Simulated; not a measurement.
## Na2MoO4 (Fd-3m): Na_i (8-fold void), q = 0

Wanted: the geometry of Na_i (8-fold void) at charge 0 in Na2MoO4 (Fd-3m), and the states that it brings. We take a cell of 56 host atoms with 1 Na put in.

Calculated with an electronic-structure code; plane-wave PAW DFT, PBEsol; relaxation and single points of a defect supercell.

## 1. Starting point

The cell holds 57 atoms: 17 Na, 8 Mo and 32 O. Cell: a = 9.086 Å, b = 9.086 Å, c = 9.086 Å, α = 90.0°, β = 90.0°, γ = 90.0°. It derives from Na2MoO4 (space group Fd-3m). Nearest the centre at fractional (0.000, 1.000, 0.000): Na57 at 0.00 Å, Na1 at 1.97 Å, Na15 at 1.97 Å, Na6 at 1.97 Å, Na12 at 1.97 Å, O46 at 2.16 Å, O41 at 2.16 Å, O55 at 2.16 Å.

Screening for the image-charge correction: ε∞ = 2.94, ε0 = 6.43, from a response run on this crystal (DFPT, PBEsol) at that run's own cell.

The cell's shortest repeat is 9.1 Å.

The run is spin-polarised, with the moment locked to 1 μB.

## 2. Geometry, PBEsol

Random displacements of about 0.05 Å break the site symmetry at the start, so that the relaxation can reach a distorted minimum if there is one. Forces are taken at one point at (¼, ¼, ¼). The electron count is odd, so at least one spin is unpaired; this run locks the moment at 1 μB.

A first try with fixed occupations did not converge (60 cycles in all, 77 s). This run has a Fermi–Dirac width of 0.01 eV.

The input, q0_M1.relax_smeared/input.yaml:

```yaml
crystal:
  lattice:
    - [9.08573038, 0.0, 0.0]
    - [0.0, 9.08573038, 0.0]
    - [0.0, 0.0, 9.08573038]
  atoms:
    - { symbol: Na, position: [0.125, 0.125, 0.125] }
    - { symbol: Na, position: [0.125, 0.625, 0.625] }
    - { symbol: Na, position: [0.625, 0.125, 0.625] }
    - { symbol: Na, position: [0.625, 0.625, 0.125] }
    - { symbol: Na, position: [0.125, 0.375, 0.375] }
    - { symbol: Na, position: [0.125, 0.875, 0.875] }
    - { symbol: Na, position: [0.625, 0.375, 0.875] }
    - { symbol: Na, position: [0.625, 0.875, 0.375] }
    - { symbol: Na, position: [0.375, 0.375, 0.125] }
    - { symbol: Na, position: [0.375, 0.875, 0.625] }
    - { symbol: Na, position: [0.875, 0.375, 0.625] }
    - { symbol: Na, position: [0.875, 0.875, 0.125] }
    - { symbol: Na, position: [0.375, 0.125, 0.375] }
    - { symbol: Na, position: [0.375, 0.625, 0.875] }
    - { symbol: Na, position: [0.875, 0.125, 0.875] }
    - { symbol: Na, position: [0.875, 0.625, 0.375] }
    - { symbol: Mo, position: [0.0, 0.0, 0.5] }
    - { symbol: Mo, position: [0.0, 0.5, 0.0] }
    - { symbol: Mo, position: [0.5, 0.0, 0.0] }
    - { symbol: Mo, position: [0.5, 0.5, 0.5] }
    - { symbol: Mo, position: [0.25, 0.25, 0.75] }
    - { symbol: Mo, position: [0.25, 0.75, 0.25] }
    - { symbol: Mo, position: [0.75, 0.25, 0.25] }
    - { symbol: Mo, position: [0.75, 0.75, 0.75] }
    - { symbol: O, position: [0.36275759, 0.36275759, 0.86275759] }
    - { symbol: O, position: [0.36275759, 0.86275759, 0.36275759] }
    - { symbol: O, position: [0.86275759, 0.36275759, 0.36275759] }
    - { symbol: O, position: [0.86275759, 0.86275759, 0.86275759] }
    - { symbol: O, position: [0.38724241, 0.11275759, 0.11275759] }
    - { symbol: O, position: [0.38724241, 0.61275759, 0.61275759] }
    - { symbol: O, position: [0.88724241, 0.11275759, 0.61275759] }
    - { symbol: O, position: [0.88724241, 0.61275759, 0.11275759] }
    - { symbol: O, position: [0.11275759, 0.11275759, 0.38724241] }
    - { symbol: O, position: [0.11275759, 0.61275759, 0.88724241] }
    - { symbol: O, position: [0.61275759, 0.11275759, 0.88724241] }
    - { symbol: O, position: [0.61275759, 0.61275759, 0.38724241] }
    - { symbol: O, position: [0.11275759, 0.38724241, 0.11275759] }
    - { symbol: O, position: [0.11275759, 0.88724241, 0.61275759] }
    - { symbol: O, position: [0.61275759, 0.38724241, 0.61275759] }
    - { symbol: O, position: [0.61275759, 0.88724241, 0.11275759] }
    - { symbol: O, position: [0.13724241, 0.13724241, 0.86275759] }
    - { symbol: O, position: [0.13724241, 0.63724241, 0.36275759] }
    - { symbol: O, position: [0.63724241, 0.13724241, 0.36275759] }
    - { symbol: O, position: [0.63724241, 0.63724241, 0.86275759] }
    - { symbol: O, position: [0.13724241, 0.36275759, 0.63724241] }
    - { symbol: O, position: [0.13724241, 0.86275759, 0.13724241] }
    - { symbol: O, position: [0.63724241, 0.36275759, 0.13724241] }
    - { symbol: O, position: [0.63724241, 0.86275759, 0.63724241] }
    - { symbol: O, position: [0.38724241, 0.38724241, 0.38724241] }
    - { symbol: O, position: [0.38724241, 0.88724241, 0.88724241] }
    - { symbol: O, position: [0.88724241, 0.38724241, 0.88724241] }
    - { symbol: O, position: [0.88724241, 0.88724241, 0.38724241] }
    - { symbol: O, position: [0.36275759, 0.13724241, 0.63724241] }
    - { symbol: O, position: [0.36275759, 0.63724241, 0.13724241] }
    - { symbol: O, position: [0.86275759, 0.13724241, 0.13724241] }
    - { symbol: O, position: [0.86275759, 0.63724241, 0.63724241] }
  supercell: [1, 1, 1]
  defects: [{ interstitial: { symbol: Na, position: [0.0, 1.0, 0.0] } }]
basis:
  ecutwfc: 420
  xc_grid: 2
hamiltonian:
  xc: pbesol
kpoints:
  mp_grid: { grid: [1, 1, 1], shift: [0.25, 0.25, 0.25] }
magnetization:
  spin_polarized: true
  initial_magnetization: 1
  spin_locking: { lock_magnetization: hard }
scf:
  occupations: { method: fermi_dirac, width: 0.01 }
  max_iter: 60
output:
  forces: true
  charged_corrections: { epsilon: 2.94, static_epsilon: 6.43 }
relax:
  f_tol: 0.02
  max_steps: 80
  random_displacement: { amplitude: 0.05, seed: 6312 }
checkpoint:
  write: "../q0_M1.relax_smeared.run"
  compress: false
  write_wavefunctions: true
  write_every: 100000
```

Launch:

```console
$ dft run input.yaml --threads 4 --pin off --max-ram 7536MiB --backend cpu --events-out ev --progress --plain --runs-dir out
```

Numbers of over 12 decimals in the logs are rounded to 6 here.

What it wrote:

```text
[... repeated set-up lines and file paths are left out, and long positions are rounded to six places ...]
Engine: dft, aarch64-unknown-linux-gnu
Pseudopotentials: kind: paw
Pseudopotential: Na, paw, valence charge 9, recommended cutoff 420 eV (normal), Na.paw
Pseudopotential: Mo, paw, valence charge 14, recommended cutoff 420 eV (normal), Mo.paw
Pseudopotential: O, paw, valence charge 6, recommended cutoff 420 eV (normal), O.paw
Functional definition: PBEsol
  exchange = pbesol_x
  correlation = pbesol_c
Crystal: 57 atoms, lattice volume = 750.032 Å³
Basis set: ecut = 420 eV, 14771 PW (Γ), exchange–correlation on 128×128×128 points (8 copies of the dense FFT grid, shifted against one another)
Bands: 286, of which v1, the nominal top of the filled ones, is band 229 counted from 1 (228 counted from 0)
Symmetry: 1 space group operations
k-points: 1
Non-local potential: Na, projectors of the file, l = 0: 3, l = 1: 2, l = 2: 1
Non-local potential: Mo, projectors of the file, l = 0: 3, l = 1: 2, l = 2: 2, l = 3: 1
Non-local potential: O, projectors of the file, l = 0: 2, l = 1: 2, l = 2: 1
PAW form: soft (Blöchl's): semilocal exchange-correlation on the pseudo side does not see the compensation charge
PAW frozen core: Na, regenerated for the run's functional, and the local potential with it (the file was generated under x = pbe(κ = 0.804, μ = 0.219515), c = pbe(β = 0.066725))
PAW frozen core: Mo, regenerated for the run's functional, and the local potential with it (the file was generated under x = pbe(κ = 0.804, μ = 0.219515), c = pbe(β = 0.066725))
PAW frozen core: O, regenerated for the run's functional, and the local potential with it (the file was generated under x = pbe(κ = 0.804, μ = 0.219515), c = pbe(β = 0.066725))
PAW one-centre angular grid: Na, 110 points (default); XC on 64 Gauss nodes
PAW one-centre angular grid: Mo, 590 points (default); XC on 64 Gauss nodes
PAW one-centre angular grid: O, 110 points (default); XC on 64 Gauss nodes
Initial density: superposition of atomic densities (chi_scale 0.1, normalization cell, long waves kept (reshape's long-wave potential 0.43 eV rms))
Starting moments: Σ|m| = 1 μB on 57 of 57 sites
Initial wavefunctions: pseudopotential atomic-orbital guess
Functional: x = pbesol(κ = 0.804, μ = 0.123457), c = pbesol(β = 0.046)
SCF iter   1: F=—  HF=-82233.321540 eV  |F-HF|=—  |Δ(HF+E_count)|=         —  Δρ=5.43e-2 (↑5.43e-2 ↓5.37e-2)  dr2=1.91e2  dr2_m=5.42e-2  M=1.000 μB ∫|m|=1.008 μB  β_m=0.30  ethr=3.10e-3  ⟨swp⟩=6.0  Hψ=2196  notcnv=0
preconditioner: auto → Resta (q_TF=auto, 2.512 Å⁻¹)  ε∞=4.6  [insulator: Δε(μ)=0.994 eV  Ē_g=11.323 eV  σ=0.010 eV  W_gap=1.00  n_scr=202 (ndim 8)  ℏωp=21.4 eV  f_vac=0.000  D(μ)=0.00/eV (n_scr^D=0)  ε∞_Penn≈4.6]
spin=Collinear: Resta preconditioning applied to the charge; magnetization (m = ρ↑ − ρ↓) channel mixes plain (no charge-response kernel on spin).
SCF iter   2: F=—  HF=-82231.576095 eV  |F-HF|=—  |Δ(HF+E_count)|=    1.75e0  Δρ=3.39e-2 (↑3.39e-2 ↓3.39e-2)  dr2=7.54e1  dr2_m=8.68e-3  M=1.000 μB ∫|m|=1.013 μB  β_m=0.53  ethr=3.10e-3  ⟨swp⟩=3.0  Hψ=1041  notcnv=0  defer=103
SCF iter   3: F=—  HF=-82244.970104 eV  |F-HF|=—  |Δ(HF+E_count)|=    1.34e1  Δρ=1.12e-2 (↑1.12e-2 ↓9.85e-3)  dr2=4.65e0  dr2_m=6.17e-2  M=1.000 μB ∫|m|=1.046 μB  β_m=0.74  ethr=3.10e-3  ⟨swp⟩=3.5  Hψ=1123  notcnv=0  defer=100
SCF iter   4: F=—  HF=-82245.166823 eV  |F-HF|=—  |Δ(HF+E_count)|=   1.97e-1  Δρ=5.11e-3 (↑5.11e-3 ↓4.09e-3)  dr2=6.70e-1  dr2_m=1.45e-2  M=1.000 μB ∫|m|=1.044 μB  β_m=0.72  ethr=1.02e-3  ⟨swp⟩=7.5  Hψ=1405  notcnv=0  defer=101
SCF iter   5: F=—  HF=-82245.205731 eV  |F-HF|=—  |Δ(HF+E_count)|=   3.89e-2  Δρ=2.07e-3 (↑2.07e-3 ↓1.67e-3)  dr2=1.22e-1  dr2_m=2.83e-3  M=1.000 μB ∫|m|=1.049 μB  β_m=0.83  ethr=1.47e-4  ⟨swp⟩=6.0  Hψ=996  notcnv=0  defer=91
SCF iter   6: F=—  HF=-82245.235130 eV  |F-HF|=—  |Δ(HF+E_count)|=         —  Δρ=1.31e-3 (↑1.31e-3 ↓6.03e-4)  dr2=3.30e-2  dr2_m=2.40e-3  M=1.000 μB ∫|m|=1.052 μB  β_m=0.83  ethr=2.68e-5  ⟨swp⟩=6.5  Hψ=1706  notcnv=0  defer=92
SCF iter   7: F=—  HF=-82245.238108 eV  |F-HF|=—  |Δ(HF+E_count)|=   2.98e-3  Δρ=8.99e-4 (↑8.99e-4 ↓3.36e-4)  dr2=1.34e-2  dr2_m=1.48e-3  M=1.000 μB ∫|m|=1.054 μB  β_m=0.70  ethr=7.22e-6  ⟨swp⟩=6.5  Hψ=1142  notcnv=0  defer=93
SCF iter   8: F=—  HF=-82245.240009 eV  |F-HF|=—  |Δ(HF+E_count)|=   1.90e-3  Δρ=1.49e-4 (↑1.49e-4 ↓1.43e-4)  dr2=6.01e-4  dr2_m=2.98e-5  M=1.000 μB ∫|m|=1.054 μB  β_m=0.85  ethr=2.92e-6  ⟨swp⟩=6.0  Hψ=678  notcnv=0  defer=93
SCF iter   9: F=—  HF=-82245.240668 eV  |F-HF|=—  |Δ(HF+E_count)|=   6.59e-4  Δρ=6.24e-5 (↑6.24e-5 ↓4.58e-5)  dr2=8.03e-5  dr2_m=3.85e-6  M=1.000 μB ∫|m|=1.054 μB  β_m=0.86  ethr=1.31e-7  ⟨swp⟩=2.0  Hψ=837  notcnv=0  defer=91
SCF iter  10: F=—  HF=-82245.240709 eV  |F-HF|=—  |Δ(HF+E_count)|=   4.16e-5  Δρ=3.22e-5 (↑3.22e-5 ↓1.65e-5)  dr2=1.96e-5  dr2_m=1.52e-6  M=1.000 μB ∫|m|=1.054 μB  β_m=0.80  ethr=1.76e-8  ⟨swp⟩=2.0  Hψ=1039  notcnv=0  defer=91
SCF iter  11: F=—  HF=-82245.240713 eV  |F-HF|=—  |Δ(HF+E_count)|=   3.41e-6  Δρ=1.38e-5 (↑1.38e-5 ↓6.63e-6)  dr2=4.23e-6  dr2_m=2.78e-7  M=1.000 μB ∫|m|=1.054 μB  β_m=0.75  ethr=4.30e-9  ⟨swp⟩=2.0  Hψ=964  notcnv=0  defer=91
SCF iter  12: F=—  HF=-82245.240713 eV  |F-HF|=—  |Δ(HF+E_count)|=   6.84e-7  Δρ=6.31e-6 (↑6.31e-6 ↓3.09e-6)  dr2=9.53e-7  dr2_m=5.88e-8  M=1.000 μB ∫|m|=1.054 μB  β_m=0.78  ethr=9.25e-10  ⟨swp⟩=2.0  Hψ=964  notcnv=0  defer=91
SCF iter  13: F=-82245.240713 eV  HF=-82245.240714 eV  |F-HF|=2.47e-7  |Δ(HF+E_count)|=   2.82e-7  Δρ=4.28e-6 (↑4.28e-6 ↓1.25e-6)  dr2=3.80e-7  dr2_m=2.76e-8  M=1.000 μB ∫|m|=1.054 μB  ethr=2.08e-10  ⟨swp⟩=1.0  Hψ=1346  notcnv=0
SCF 1 converged in 13 iterations: F = -82245.240713 eV  dr2 = 3.80e-7
  greatest PAW one-centre occupation: 1.002 electrons in one spin orbital (limit 2), on the Na atom at site 11 (counted from 0), in its partial waves of l = 1
relax step   1: F+E_penalty+E_count = -82245.24071343 eV  Δ(F+E_penalty+E_count) = +0.000e0 eV  max|allowed force component| = 4.042e0 eV/Å  Δτ_max = 0.0000 Å  (13 SCF iters, dr2 threshold 1.00e-5 eV, accepted)
[... the SCF cycles and remarks between the steps are left out from here to the last step ...]
relax step   2: F+E_penalty+E_count = -82247.19404229 eV  Δ(F+E_penalty+E_count) = -1.953e0 eV  max|allowed force component| = 1.302e0 eV/Å  Δτ_max = 0.1124 Å  (12 SCF iters, dr2 threshold 1.00e-4 eV, accepted)
relax step   3: F+E_penalty+E_count = -82248.20997912 eV  Δ(F+E_penalty+E_count) = -1.016e0 eV  max|allowed force component| = 3.319e-1 eV/Å  Δτ_max = 0.2000 Å  (11 SCF iters, dr2 threshold 1.00e-4 eV, accepted)
relax step   4: F+E_penalty+E_count = -82248.31519093 eV  Δ(F+E_penalty+E_count) = -1.052e-1 eV  max|allowed force component| = 3.986e-2 eV/Å  Δτ_max = 0.0974 Å  (10 SCF iters, dr2 threshold 7.15e-6 eV, accepted)
SCF iter   1: F=—  HF=-82248.314421 eV  |F-HF|=—  |Δ(HF+E_count)|=         —  Δρ=3.06e-4 (↑3.06e-4 ↓2.30e-4)  dr2=2.39e-3  dr2_m=1.20e-4  M=1.000 μB ∫|m|=1.042 μB  β_m=0.65  ethr=5.63e-6  ⟨swp⟩=4.0  Hψ=1096  notcnv=0  defer=84
SCF iter   2: F=—  HF=-82248.315706 eV  |F-HF|=—  |Δ(HF+E_count)|=   1.29e-3  Δρ=1.31e-4 (↑1.31e-4 ↓1.15e-4)  dr2=3.14e-4  dr2_m=8.06e-6  M=1.000 μB ∫|m|=1.042 μB  β_m=0.52  ethr=5.23e-7  ⟨swp⟩=2.0  Hψ=848  notcnv=0  defer=84
SCF iter   3: F=—  HF=-82248.315722 eV  |F-HF|=—  |Δ(HF+E_count)|=   1.53e-5  Δρ=6.27e-5 (↑6.27e-5 ↓5.26e-5)  dr2=7.46e-5  dr2_m=3.08e-6  M=1.000 μB ∫|m|=1.042 μB  β_m=0.71  ethr=6.86e-8  ⟨swp⟩=3.0  Hψ=921  notcnv=0  defer=84
SCF iter   4: F=—  HF=-82248.315742 eV  |F-HF|=—  |Δ(HF+E_count)|=   1.99e-5  Δρ=2.59e-5 (↑2.59e-5 ↓1.34e-5)  dr2=1.41e-5  dr2_m=9.50e-7  M=1.000 μB ∫|m|=1.042 μB  β_m=0.82  ethr=1.63e-8  ⟨swp⟩=2.0  Hψ=1009  notcnv=0  defer=84
SCF iter   5: F=—  HF=-82248.315748 eV  |F-HF|=—  |Δ(HF+E_count)|=   6.22e-6  Δρ=8.40e-6 (↑8.40e-6 ↓6.28e-6)  dr2=1.56e-6  dr2_m=8.29e-8  M=1.000 μB ∫|m|=1.042 μB  β_m=0.88  ethr=3.08e-9  ⟨swp⟩=2.0  Hψ=1032  notcnv=0  defer=84
SCF iter   6: F=—  HF=-82248.315748 eV  |F-HF|=—  |Δ(HF+E_count)|=   1.30e-7  Δρ=4.68e-6 (↑4.68e-6 ↓3.91e-6)  dr2=3.87e-7  dr2_m=1.86e-8  M=1.000 μB ∫|m|=1.042 μB  β_m=0.83  ethr=3.41e-10  ⟨swp⟩=2.5  Hψ=905  notcnv=0  defer=84
SCF iter   7: F=—  HF=-82248.315748 eV  |F-HF|=—  |Δ(HF+E_count)|=   5.09e-8  Δρ=1.75e-6 (↑1.75e-6 ↓8.31e-7)  dr2=4.18e-8  dr2_m=5.58e-9  M=1.000 μB ∫|m|=1.042 μB  β_m=0.87  ethr=8.46e-11  ⟨swp⟩=2.0  Hψ=831  notcnv=0  defer=84
SCF iter   8: F=—  HF=-82248.315748 eV  |F-HF|=—  |Δ(HF+E_count)|=   3.91e-8  Δρ=6.39e-7 (↑6.39e-7 ↓3.59e-7)  dr2=5.34e-9  dr2_m=6.66e-10  M=1.000 μB ∫|m|=1.042 μB  β_m=0.94  ethr=9.15e-12  ⟨swp⟩=2.0  Hψ=1032  notcnv=0  defer=84
iter 9 did not close the SCF: its close was put off for a magnetic moment that had not settled (scf_convergence_deferred on its scf_iter line)
SCF iter   9: F=-82248.315748 eV  HF=-82248.315748 eV  |F-HF|=3.71e-8  |Δ(HF+E_count)|=   9.28e-9  Δρ=1.33e-6 (↑1.33e-6 ↓4.38e-7)  dr2=4.15e-8  dr2_m=2.39e-9  M=1.000 μB ∫|m|=1.042 μB  β_m=0.89  ethr=1.17e-12  ⟨swp⟩=1.0  Hψ=1612  notcnv=0
iter 10 did not close the SCF: its close was put off for a magnetic moment that had not settled (scf_convergence_deferred on its scf_iter line)
SCF iter  10: F=-82248.315748 eV  HF=-82248.315748 eV  |F-HF|=7.64e-9  |Δ(HF+E_count)|=   2.26e-9  Δρ=6.00e-7 (↑6.00e-7 ↓1.21e-7)  dr2=8.50e-9  dr2_m=5.71e-10  M=1.000 μB ∫|m|=1.042 μB  β_m=0.95  ethr=1.17e-12  ⟨swp⟩=1.0  Hψ=1327  notcnv=0
SCF iter  11: F=-82248.315748 eV  HF=-82248.315748 eV  |F-HF|=1.22e-9  |Δ(HF+E_count)|=  3.49e-10  Δρ=2.70e-7 (↑2.70e-7 ↓4.88e-8)  dr2=1.37e-9  dr2_m=1.19e-10  M=1.000 μB ∫|m|=1.042 μB  ethr=1.17e-12  ⟨swp⟩=1.0  Hψ=1152  notcnv=0
SCF 5 converged in 11 iterations: F = -82248.315748 eV  dr2 = 1.37e-9
relax step   5: F+E_penalty+E_count = -82248.31574798 eV  Δ(F+E_penalty+E_count) = -5.571e-4 eV  max|allowed force component| = 1.108e-2 eV/Å  Δτ_max = 0.0064 Å  (11 SCF iters, accepted)
NSCF: frozen V_eff on 1 k-points
the band table was solved once a step of the walk had ended and its energy, with any forces and stress, was formed, with the checks that follow a solve (2149 applications of the Hamiltonian). They found nothing against the state; [...]
SCF converged after 11 iterations
Stability checked in part: among states of this total moment the steps that led to this state did not find it unstable. No probe was made; neither looks for a lower state of another moment (fixed_total_moment; see scf.lower_state_search)
Magnetization: 1.0000 μB (229.0000 up, 228.0000 down)
Absolute magnetization: 1.0454 μB (∫|ρ↑−ρ↓|, with the PAW one-centre terms)
Spin contamination: 0.0009 ħ² per cell (⟨S²⟩ above its minimum at these occupations)
Per-site moments (μB) at R_I (Å): [(0.00137862, 0.920997), (0.000625142, 0.971412), (0.000624562, 0.971332), [... 54 left out ...]
Free energy (F): -82248.315748 eV
Harris-Foulkes:  -82248.315748 eV  (|F-HF|=1.22e-9)
Internal energy: -82248.294220 eV  (E = F + TS)
E sigma→0 (E₀):  -82248.304984 eV
Entropy (-TS):   -0.021528 eV (-0.378 meV/atom)
Fermi energy:    8.846419 (↑ 8.846419, ↓ 6.659016) eV
--- Per-component energies (eV) ---
  E_band       = -5643.944237
  E_kinetic    = 11152.286172
  E_local      = -42546.236982  (includes V_loc(G=0)·N_el)
  E_nonlocal   = 4663.192623
  E_hartree    = 14841.844785
  E_xc         = -4432.513766
  E_vxc        = -5647.482226  (∫ρ·V_xc dr)
  E_paw        = -34322.325725  (= ΣΔE_a)
  E_vpaw       = -2949.474189  (= ΣTr[D̂ρ^β])
  E_aug_tail   = 0.080408  (compensation charges beyond the density's cutoff)
  E_ewald      = -31608.355136
  E_core_change = 3.733402  (= ΣΔE_core)
  E_smearing   = -0.021528  (= −TS)
  E_closure    = -0.000000  (closes the sum)
  Σ components = -82248.315748   (vs F -82248.315748, Δ=0.00e0)
--- Forces (eV/Å), atoms counted from 1 ---
  atom   1  Na     0.00046540     0.00091783    -0.00038056
  atom   2  Na     0.00281215     0.00258646     0.00167473
  [... 3 atoms left out ...]
  atom   6  Na     0.00389410     0.00317981     0.00390315
  [... 5 atoms left out ...]
  atom  12  Na     0.00057788     0.00052535     0.00521672
  [... 2 atoms left out ...]
  atom  15  Na     0.00321132     0.00275302     0.00385752
  [... 12 atoms left out ...]
  atom  28  O     -0.00826976    -0.00670154    -0.01107872
  [... 8 atoms left out ...]
  atom  37  O      0.00219790    -0.00285924     0.00195792
  [... 3 atoms left out ...]
  atom  41  O     -0.00160228    -0.00026877     0.00018722
  [... 4 atoms left out ...]
  atom  46  O     -0.00230868     0.00349656    -0.00569956
  [... 8 atoms left out ...]
  atom  55  O      0.00199502     0.00176781    -0.00445456
  [... 1 atom left out ...]
  atom  57  Na    -0.00505620    -0.00995384     0.00106833
  max |Σ_I F_I| component: 6.04e-6 eV/Å
--- Band table (eV) ---
  k-point 0 ↑: bands = ["-55.7214", "-55.7190", "-55.6756", "-55.6732", [... 278 left out ...] "14.4794", "14.6002", "14.6011", "14.8867"]
  k-point 0 ↓: bands = ["-55.6832", "-55.6573", "-55.5981", "-55.5941", [... 278 left out ...] "14.4930", "14.6151", "14.6161", "14.8977"]
--- Relaxed structure (5 steps of the walk, 5 accepted, 0 SCFs on fresh bases) ---
  F+E_penalty+E_count = -82248.31574798 eV   max|allowed force component| = 1.108e-2 eV/Å
  atoms:
    - { symbol: Na, position: [0.148832, 0.147667, 0.149666] }
    - { symbol: Na, position: [0.125769, 0.620305, 0.621301] }
    [... 3 atoms left out ...]
    - { symbol: Na, position: [0.148864, 0.849769, 0.851559] }
    [... 5 atoms left out ...]
    - { symbol: Na, position: [0.851510, 0.850441, 0.149110] }
    [... 2 atoms left out ...]
    - { symbol: Na, position: [0.850647, 0.148106, 0.851370] }
    [... 12 atoms left out ...]
    - { symbol: O, position: [0.864304, 0.863304, 0.864647] }
    [... 8 atoms left out ...]
    - { symbol: O, position: [0.114755, 0.388863, 0.115088] }
    [... 3 atoms left out ...]
    - { symbol: O, position: [0.135521, 0.134583, 0.864001] }
    [... 4 atoms left out ...]
    - { symbol: O, position: [0.134925, 0.863346, 0.135393] }
    [... 8 atoms left out ...]
    - { symbol: O, position: [0.864067, 0.134091, 0.135547] }
    [... 1 atom left out ...]
    - { symbol: Na, position: [0.000128, -0.000429, -0.000406] }
```

Run time: 2.6 min. Hardware: 4 threads of Arm Neoverse V2, shared host; peak memory 2.5 GiB.

Step by step:

```csv
step,energy less that of the first step (eV),largest force component (eV/Å)
1,0.0000,4.0425
2,-1.9533,1.3024
3,-2.9693,0.3319
4,-3.0745,0.0399
5,-3.0750,0.0111
```

The atoms that moved most (Å, from the sites as typed, ahead of the random displacement, the mean shift of all atoms taken out):

```csv
atom,dx,dy,dz,length
Na15,-0.221,0.218,-0.217,0.379
Na6,0.217,-0.221,-0.215,0.377
Na1,0.217,0.214,0.222,0.377
Na12,-0.213,-0.215,0.217,0.373
Na13,0.036,0.007,0.036,0.051
Na2,0.007,-0.035,-0.036,0.050
Na5,0.006,0.036,0.034,0.050
Na3,-0.034,0.007,-0.035,0.050
```

The largest force component ends at 0.0111 eV/Å, within the tolerance of 0.02 eV/Å. The energy fell by 3.08 eV, counted from the randomly displaced start.

Neighbours of Na57 at the end:

```
atom  distance (Å)
 O41         2.130
 O55         2.133
 O46         2.134
 O28         2.135
Na15         2.341
 Na6         2.343
 Na1         2.344
Na12         2.346
```

(Continued in part 2 of 2.)

[Logs are printed without paths, hosts, clocks, repeated set-up lines and the standing remarks that a program may print on its own settings, such as how far it seeks lower states.]

[Hosts, paths, dates, database ids (printed as entryN), source tags and the programs' standing remarks are cut or masked in the printed files.]

[A defect's name tells the site on which it was built; relaxed atoms can leave that site.]

[For some hosts the program warned that the k-mesh of the response run may be too coarse for force constants and the static dielectric constant; such warnings are not shown here.]
